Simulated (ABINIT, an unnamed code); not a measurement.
**PbS (Galena): G0W0 with ABINIT, start to end**

Wanted: ground state, empty states, screening and self-energy for PbS (Galena).

Main program and level: ABINIT 10.8.3; PBE and many-body steps on it, plane waves.

The database entry behind the starting cell differs from later determinations by our own check (about 0.1 % short), so it need not match the best structure at ambient conditions.

### 1. Starting point

The structure is cubic, space group Fm-3m (No. 225). Conventional cell: a = 5.931 Å, b = 5.931 Å, c = 5.931 Å, α = 90.00°, β = 90.00°, γ = 90.00°. Pb has 6 S at 2.97 Å nearest. Nearest to S lie 6 Pb at 2.97 Å. Farther neighbours and most contacts between anions are not listed.

The cell and positions come from the Crystallography Open Database and are kept as given unless a step says otherwise. Spin-orbit coupling is left out unless a step names it.

### 2. Ground state

This step: ABINIT 10.8.3; DFT, PBE, plane waves, norm-conserving pseudopotentials.

The ground-state density comes first.

run.abi

```
acell 3*1.0 Angstrom
rprim 
  0.000000000000 2.965750000000 2.965750000000
  2.965750000000 -0.000000000000 2.965750000000
  2.965750000000 2.965750000000 0.000000000000
ntypat 2
znucl 82 16
natom 2
typat 1 2
xred 
  0.000000000000 0.000000000000 0.000000000000
  0.500000000000 0.500000000000 0.500000000000
pp_dirpath "pseudos"
pseudos "Pb.upf, S.upf"
ecut 32
ngkpt 6 6 6
nshiftk 1
shiftk 0 0 0
kptopt 1
chksymbreak 0
nband 19
occopt 1
tolvrs 1e-10
nstep 60
prtwf 0
optforces 0
optstress 0
indata_prefix "in"
outdata_prefix "out"
tmpdata_prefix "tmp"
```

Run with:

```
> OMP_NUM_THREADS=1 mpirun -n 8 abinit run.abi > log
```

Numbers of over 12 decimals in the logs are rounded to 6 here.

The log of the run:

```text
.Version 10.8.3 of ABINIT. v10.8.2 released Aug 2026.

 Symmetries : space group Fm -3 m (#225); Bravais cF (face-center cubic)
================================================================================
 Values of the parameters that define the memory need of the present run
     intxc =       0    ionmov =       0      iscf =       7    lmnmax =       7
     lnmax =       7     mgfft =      45  mpssoang =       4    mqgrid =    3001
     natom =       2  nloc_mem =       1    nspden =       1   nspinor =       1
    nsppol =       1      nsym =      48    n1xccc =    2501    ntypat =       2
    occopt =       1   xclevel =       2
-    mband =          19        mffmem =           1         mkmem =           2
       mpw =        3060          nfft =       91125          nkpt =          16
================================================================================
  Rough estimation (10% accuracy) of disk space for files :
================================================================================

--------------------------------------------------------------------------------
------------- Echo of variables that govern the present computation ------------
--------------------------------------------------------------------------------
 -outvars: echo values of preprocessed input variables --------
            acell      1.8897261259E+00  1.8897261259E+00  1.8897261259E+00 Bohr

      chksymbreak           0
             ecut      3.20000000E+01 Hartree
-          fftalg         312

              ixc     -101130
              kpt      0.00000000E+00  0.00000000E+00  0.00000000E+00
                       1.66666667E-01  0.00000000E+00  0.00000000E+00
                       3.33333333E-01  0.00000000E+00  0.00000000E+00
                       5.00000000E-01  0.00000000E+00  0.00000000E+00
                       1.66666667E-01  1.66666667E-01  0.00000000E+00
                       3.33333333E-01  1.66666667E-01  0.00000000E+00
                       5.00000000E-01  1.66666667E-01  0.00000000E+00
                      -3.33333333E-01  1.66666667E-01  0.00000000E+00
                      -1.66666667E-01  1.66666667E-01  0.00000000E+00
   [... 5 further rows ...]
                      -3.33333333E-01  3.33333333E-01  1.66666667E-01
                      -3.33333333E-01  5.00000000E-01  1.66666667E-01
         kptrlatt        6    0    0      0    6    0      0    0    6
          kptrlen      4.75553798E+01
P           mkmem           2
            natom           2
            nband          19
            ngfft          45      45      45
             nkpt          16
            nstep          60
             nsym          48
           ntypat           2
              occ      2.000000  2.000000  2.000000  2.000000  2.000000  2.000000
                       2.000000  2.000000  2.000000  2.000000  2.000000  2.000000
                       2.000000  2.000000  0.000000  0.000000  0.000000  0.000000
                       0.000000
        optforces           0
        optstress           0
            prtwf           0
            rprim      0.0000000000E+00  2.9657500000E+00  2.9657500000E+00
[...]
spgroup         225

           tolvrs      1.00000000E-10

             xred      0.0000000000E+00  0.0000000000E+00  0.0000000000E+00
[...]
znucl       82.00000   16.00000

================================================================================

 chkinp: Checking input parameters for consistency.

================================================================================
== DATASET  1 ==================================================================
-   mpi_nproc: 8, omp_nthreads: 1 (-1 if OMP is not activated)

--- !DatasetInfo
iteration_state: {dtset: 1, }
dimensions: {natom: 2, nkpt: 16, mband: 19, nsppol: 1, nspinor: 1, nspden: 1, mpw: 3060, }
cutoff_energies: {ecut:  32.0, pawecutdg:  -1.0, }
electrons: {nelect:   2.80000000E+01, charge:   0.00000000E+00, occopt:   1.00000000E+00, tsmear:   1.00000000E-02, }

 Real(R)+Recip(G) space primitive vectors, cartesian coordinates (Bohr,Bohr^-1):
 R(1)=  0.0000000  5.6044553  5.6044553  G(1)= -0.0892147  0.0892147  0.0892147
 R(2)=  5.6044553  0.0000000  5.6044553  G(2)=  0.0892147 -0.0892147  0.0892147
 R(3)=  5.6044553  5.6044553  0.0000000  G(3)=  0.0892147  0.0892147 -0.0892147
 Unit cell volume ucvol=  3.5207097E+02 bohr^3
 Angles (23,13,12)=  6.00000000E+01  6.00000000E+01  6.00000000E+01 degrees

 getcut: wavevector=  0.0000  0.0000  0.0000  ngfft=  45  45  45
         ecut(hartree)=     32.000   => boxcut(ratio)=   2.18004

--- Pseudopotential description ------------------------------------------------
- Pb Generated using ONCVPSP code by D. R. Hamann
- 82.00000  22.00000  220131                  znucl, zion, pspdat
12 -101130 3 -1 1692                          pspcod,pspxc,lmax,lloc,mmax
     nproj     2     2     2     1
  pspatm : epsatm=   27.21822286
         --- l  ekb(1:nproj) -->
[...]
3    9.337611
 pspatm: atomic psp has been read  and splines computed

- S Generated using ONCVPSP code by D. R. Hamann
- 16.00000   6.00000  220131                  znucl, zion, pspdat
12 -101130 2 -1 1148                          pspcod,pspxc,lmax,lloc,mmax
     nproj     2     2     2     0
  pspatm : epsatm=    9.04179067
         --- l  ekb(1:nproj) -->
[...]
pspatm: atomic psp has been read  and splines computed

   1.01528038E+03                                ecore*ucvol(ha*bohr**3)
--------------------------------------------------------------------------------

_setup2: Arith. and geom. avg. npw (full set) are    3046.319    3046.299

================================================================================

--- !BeginCycle
iteration_state: {dtset: 1, }
solver: {iscf: 7, nstep: 60, nline: 4, wfoptalg: 0, }
tolerances: {tolvrs: 1.00E-10, }

     iter   Etot(hartree)      deltaE(h)  residm     vres2
 ETOT  1  -220.68025648267    -2.207E+02 2.025E-01 2.587E+02
 ETOT  2  -220.81960154055    -1.393E-01 2.991E-02 6.664E+01
 ETOT  3  -220.82861874230    -9.017E-03 1.168E-03 3.205E-01
 ETOT  4  -220.82863321299    -1.447E-05 1.522E-03 3.308E-02
 ETOT  5  -220.82863816220    -4.949E-06 5.231E-04 1.171E-02
 ETOT  6  -220.82863952394    -1.362E-06 2.774E-04 3.011E-04
 ETOT  7  -220.82863956775    -4.381E-08 4.469E-04 1.062E-06
 ETOT  8  -220.82863956787    -1.202E-10 1.710E-04 9.265E-10
 ETOT  9  -220.82863956789    -1.512E-11 3.188E-04 7.596E-11

 At SCF step    9       vres2   =  7.60E-11 < tolvrs=  1.00E-10 =>converged.

--- !ResultsGS
iteration_state: {dtset: 1, }
comment   : Summary of ground state results
lattice_vectors:
- [  0.0000000,   5.6044553,   5.6044553, ]
- [  5.6044553,  -0.0000000,   5.6044553, ]
- [  5.6044553,   5.6044553,   0.0000000, ]
lattice_lengths: [   7.92590,    7.92590,    7.92590, ]
lattice_angles: [ 60.000,  60.000,  60.000, ] # degrees, (23, 13, 12)
lattice_volume:   3.5207097E+02
convergence: {deltae: -1.512E-11, res2:  7.596E-11, residm:  3.188E-04, diffor:  0.000E+00, }
etotal    :  -2.20828640E+02
entropy   :   0.00000000E+00
fermie    :   2.61321931E-01
cartesian_stress_tensor: null
pressure_GPa: null
xred      :
- [  0.0000E+00,   0.0000E+00,   0.0000E+00, Pb]
- [  5.0000E-01,   5.0000E-01,   5.0000E-01,  S]
cartesian_forces: null
force_length_stats: {min: null, max: null, mean: null, }

 Integrated electronic density in atomic spheres:
 ------------------------------------------------
 Atom  Sphere_radius  Integrated_density
    1        2.00000         17.98879791
    2        2.00000          3.85850451
================================================================================

 ----iterations are completed or convergence reached----

 Mean square residual over all n,k,spin=   11.405E-07; max=  31.883E-05
 reduced coordinates (array xred) for    2 atoms
       0.000000000000      0.000000000000      0.000000000000
       0.500000000000      0.500000000000      0.500000000000
 rms dE/dt=  0.0000E+00; max dE/dt=  0.0000E+00; dE/dt below (all hartree)
    1       0.000000000000      0.000000000000      0.000000000000
    2       0.000000000000      0.000000000000      0.000000000000

 cartesian coordinates (angstrom) at end:
    1      0.000000     0.000000     0.000000
    2      2.965750     2.965750     2.965750
 length scales=  1.889726125908  1.889726125908  1.889726125908 bohr
              =  1.000000000000  1.000000000000  1.000000000000 angstroms
 prteigrs : about to open file out_EIG
 Fermi (or HOMO) energy (hartree) =   0.26132   Average Vxc (hartree)=  -0.36690
 Eigenvalues (hartree) for nkpt=  16  k points:
 kpt#   1, nband= 19, wtk=  0.00463, kpt=  0.0000  0.0000  0.0000 (reduced coord)
  -4.87332   -2.73092   -2.73092   -2.73092   -0.35750   -0.35750   -0.35750   -0.35691
  -0.35691   -0.23845    0.03951    0.18133    0.18133    0.18133    0.45279    0.45279
   0.45279    0.50769    0.50769
 prteigrs : prtvol=0 or 1, do not print more k-points.

--- !EnergyTerms
iteration_state     : {dtset: 1, }
comment             : Components of total free energy in Hartree
kinetic             :  6.27619306944237E+01
hartree             :  6.47170384811409E+01
xc                  : -3.71375939848818E+01
Ewald energy        : -1.19182758947334E+02
psp_core            :  2.88373785379895E+00
local_psp           : -2.10182062179208E+02
non_local_psp       :  1.53110685141708E+01
total_energy        : -2.20828639567890E+02
total_energy_eV     : -6.00905340545636E+03
band_energy         : -2.91494927102668E+01

== END DATASET(S) ==============================================================
================================================================================

 -outvars: echo values of variables after computation  --------
           etotal     -2.2082863957E+02
            nband          19
             nkpt          16
          spgroup         225
 [... the other variables as echoed above ...]

 Calculation completed.
```

Run time: 8 s. Hardware: 8 MPI ranks of Arm Neoverse V1, shared host; peak memory 0.6 GiB; 63 s of CPU time.

Numbers from this step:

```
total energy               : -6009.0534 eV
gap                        : 0.3622 eV
k of the valence top       : 0.5, 0, 0
k of the conduction bottom : 0.5, 0, 0
least direct gap           : 0.3622 eV
```

The gap is direct, at (0.500, 0.000, 0.000).

(Continued in part 2 of 3.)

[Paths, hosts, dates, memory and timing lines, banners, echoed tables and standing remarks are left out of the program output.]

[Logs are printed without paths, hosts, clocks, repeated set-up lines and the standing remarks that a program may print on its own settings, such as how far it seeks lower states.]

[Runs of the session that timed out or met a known fault of the program may be left out.]

[Hosts, paths, dates, database ids (printed as entryN), source tags and the programs' standing remarks are cut or masked in the printed files.]

[G0W0 gaps are taken among the corrected bands and points alone; a level outside them can change the order at an edge.]

[Where the unnamed code stands beside ABINIT at settings called matched, ABINIT's density can come from a denser mesh and the files from another edition; pairs whose starting gaps differed by over 0.03 eV were left out, so agreement reads better than it is.]
